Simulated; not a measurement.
# The vacancy V_Br in ThBr4 (I4_1/amd) at charge +1, part 2 of 2

One charge state (+1) of a vacancy in ThBr4 (I4_1/amd), run in a cell of 80 host atoms with 1 Br taken out.

Plane-wave PAW DFT, PBEsol; relaxation and single points of a defect supercell at fixed charge in a uniform background.

So far: Starting point; Relaxation, PBEsol.

## Step 3: Single point on the relaxed structure

Level of this step: plane-wave PAW DFT, PBEsol; single point of a supercell at fixed charge in a uniform background; PAW set soft_1.

The energy is taken again at one point at (¼, ¼, ¼), on the same structure. This run also reports how far each state near the gap is spread.

The sampling is now one point at (¼, ¼, ¼).

The input, qp1.semi/input.yaml:

```yaml
crystal:
  checkpoint: "../qp1.relax.run"
  host: checkpoint
total_charge: 1
basis:
  ecutwfc: 420
  xc_grid: 2
hamiltonian:
  xc: pbesol
  pseudopotentials: { kind: paw, paw: { folder: soft_1 }, xc_functional: pbe }
kpoints:
  mp_grid: { grid: [1, 1, 1], shift: [0.25, 0.25, 0.25] }
scf:
  occupations: { method: fermi_dirac, width: 0.01 }
  max_iter: 60
output:
  forces: true
  charged_corrections:
    epsilon: [4.85, 4.85, 4.38]
    static_epsilon: [12.45, 12.45, 7.43]
    defect_position: [0.620146, 0.462702, 0.657444]
  eigenvalues: true
  eigenstates: { localisation: true }
  populations: true
checkpoint:
  read: "../qp1.relax.run"
  write: "../qp1.semi.run"
  compress: false
  write_wavefunctions: false
  write_every: 100000
```

Run with:

```bash
dft run input.yaml --threads 4 --pin off --max-ram 17899MiB --backend cpu --events-out ev --progress --plain --runs-dir out
```

Numbers of over 12 decimals in the logs are rounded to 6 here.

Log:

```text
[...]
crystal.checkpoint: the structure is that of <dir>, a `relax` run, at its step 16: its result, under pbesol at a charge of 1 e; 79 atoms read, 0 with a starting moment; crystal.structure_sha256 for this input is
Th: projections on atomic orbitals take those of the free atom [Xe 4f14 5d10] 5f0 6s2 6p6 6d2 7s2, of charge +0.00 (hamiltonian.pseudopotentials.projection_atoms); [...]
[...]
Crystal: 79 atoms, lattice volume = 2517.505 Å³
Basis set: ecut = 420 eV, 49135 PW (Γ), exchange–correlation on 200×200×200 points (8 copies of the dense FFT grid, shifted against one another)
Bands: 395, of which v1, the nominal top of the filled ones, is band 316 counted from 1 (315 counted from 0)
Symmetry: 1 space group operations
[...]
k-points: 1
[...]
SCF iter   6: F=-381527.320927 eV  HF=-381527.320927 eV  |F-HF|=6.98e-10  |Δ(HF+E_count)|=   2.61e-7  Δρ=7.31e-7  dr2=3.70e-8  ethr=1.58e-11  ⟨swp⟩=7.0  Hψ=1430  notcnv=0
SCF 1 converged in 6 iterations: F = -381527.320927 eV  dr2 = 3.70e-8
[...]
SCF converged after 6 iterations
Free energy (F): -381527.320927 eV
[...]
Internal energy: -381527.320927 eV  (E = F + TS)
E sigma→0 (E₀):  -381527.320927 eV
Fermi energy:    5.799856 eV
[...]
--- Forces (eV/Å), atoms counted from 1 ---
  atom   1  Th     0.01235079     0.00882481     0.00267709
  atom   2  Th     0.00891494    -0.01237348     0.00536448
  [... 7 atoms left out ...]
  atom  10  Br     0.02005959    -0.02885162     0.01479753
  [... 3 atoms left out ...]
  atom  14  Br    -0.01498473     0.01535172     0.00671081
  [... 38 atoms left out ...]
  atom  53  Br    -0.02050367    -0.00186762     0.01809022
  atom  54  Br     0.01889538     0.00700327    -0.01488177
  [... 2 atoms left out ...]
  atom  57  Br    -0.01597487     0.00381843    -0.01298609
  atom  58  Br     0.00023778     0.00400105    -0.00256778
  [... 11 atoms left out ...]
  atom  70  Th    -0.00210648    -0.00789579    -0.02039803
  atom  71  Th    -0.00987556     0.00675680    -0.00563667
  [... 3 atoms left out ...]
  atom  75  Br    -0.00421508    -0.01540088     0.01637675
  [... 3 atoms left out ...]
  atom  79  Br     0.01983450    -0.00087983     0.01278866
  max |Σ_I F_I| component: 1.41e-5 eV/Å
[...]
F Makov-Payne    = n/a  (the rows are of the electrons' constant alone; dft place-levels tells what screens the charge)
[...]
--- Band table (eV) ---
[...]
--- Löwdin populations: 79 sites ---
  site symbol       q [e]
     0     Th     11.4693
     1     Th     11.4744
  [... 7 atoms left out ...]
     9     Br      7.0853
  [... 3 atoms left out ...]
    13     Br      7.0754
  [... 38 atoms left out ...]
    52     Br      7.0823
    53     Br      7.1054
  [... 2 atoms left out ...]
    56     Br      7.1069
    57     Br      7.1021
  [... 11 atoms left out ...]
    69     Th     11.4750
    70     Th     11.4527
  [... 3 atoms left out ...]
    74     Br      7.0702
  [... 3 atoms left out ...]
    78     Br      7.0866
  spilling = 0.003150 (of n_electrons = 632.000000)
```

The job ended after 91 s (4 threads of Arm Neoverse V1, shared host; peak memory 4.8 GiB).

Under PBEsol at one point at (¼, ¼, ¼) the largest force component on this structure is 0.03 eV/Å.

States next to the filling edge at the first k-point, on the run's own zero (eigenstates.tsv). The participation number counts the atoms that a state is spread over, of 79; bands count from 0.

```csv
spin,band,energy (eV),occupation,participation,largest share on,share
both,310,4.076,2.00,28.7,Br30,0.10
both,311,4.099,2.00,30.7,Br16,0.07
both,312,4.193,2.00,43.9,Br63,0.06
both,313,4.224,2.00,44.6,Br65,0.04
both,314,4.233,2.00,44.8,Br59,0.05
both,315,4.261,2.00,43.0,Br16,0.06
both,316,7.338,0.00,3.6,Th71,0.46
both,317,7.386,0.00,4.5,Th71,0.40
both,318,7.428,0.00,4.5,Th71,0.43
both,319,7.454,0.00,8.7,Th71,0.25
both,320,7.458,0.00,7.1,Th71,0.32
```

Under PBEsol at one point at (¼, ¼, ¼), the highest filled state is spread over 43 of 79 atoms, and the lowest empty one, 3.08 eV above it, is spread over 4 of 79 atoms.

Valence electrons by atom (Löwdin), nearest atoms first, with the excess over far atoms of the same element, which can also hold differences between inequivalent host sites (the log counts sites from 0):

```csv
atom,distance from the centre (Å),electrons,excess
Br75,2.23,7.070,-0.021
Th71,3.12,11.453,-0.013
Br58,3.13,7.102,0.011
Br10,3.42,7.085,-0.006
Th70,3.51,11.475,0.009
Br54,3.56,7.105,0.014
Br57,3.58,7.107,0.016
Br53,3.86,7.082,-0.009
```

## Step 4: What came out

| Quantity | Value |
| --- | --- |
| charge | +1 |
| total moment | none, the run has no spin polarisation |
| energy gained in the first finished relaxation of this state as set up | 1.30 eV, from the randomly displaced start |
| largest displacement from the ideal sites | 1.15 Å |
| atoms nearest to the centre | Br 2.23, Th 3.12, Br 3.13, Br 3.42, Th 3.51, Br 3.56, Br 3.58 Å |
| highest filled state at the first k-point | spread over 43 of 79 atoms |
| lowest empty state at the first k-point | 3.08 eV above it, spread over 4 of 79 atoms |

What this shows: At charge +1 the cell relaxes by 1.30 eV from its start (a figure that depends in part on that start) in its first finished relaxation; after the last one (PBEsol) atoms stand up to 1.15 Å from the ideal sites; at the first k-point the highest filled state is spread over 43 of 79 atoms and the lowest empty one lies 3.08 eV above it. The energy fell by 1.302 eV from the randomly displaced start; against the sites as typed, Br75 ends farthest off, by 1.15 Å, once the mean shift is taken out. Keep in mind: one k-point off the zone centre stands for the whole zone; PBEsol makes the gap too small and tends to spread out bound carriers; spin–orbit coupling, which can matter with heavy atoms, is left out.

[Logs are printed without paths, hosts, clocks, repeated set-up lines and the standing remarks that a program may print on its own settings, such as how far it seeks lower states.]

[Hosts, paths, dates, database ids (printed as entryN), source tags and the programs' standing remarks are cut or masked in the printed files.]

[A defect's name tells the site on which it was built; relaxed atoms can leave that site.]

[For some hosts the program warned that the k-mesh of the response run may be too coarse for force constants and the static dielectric constant; such warnings are not shown here.]
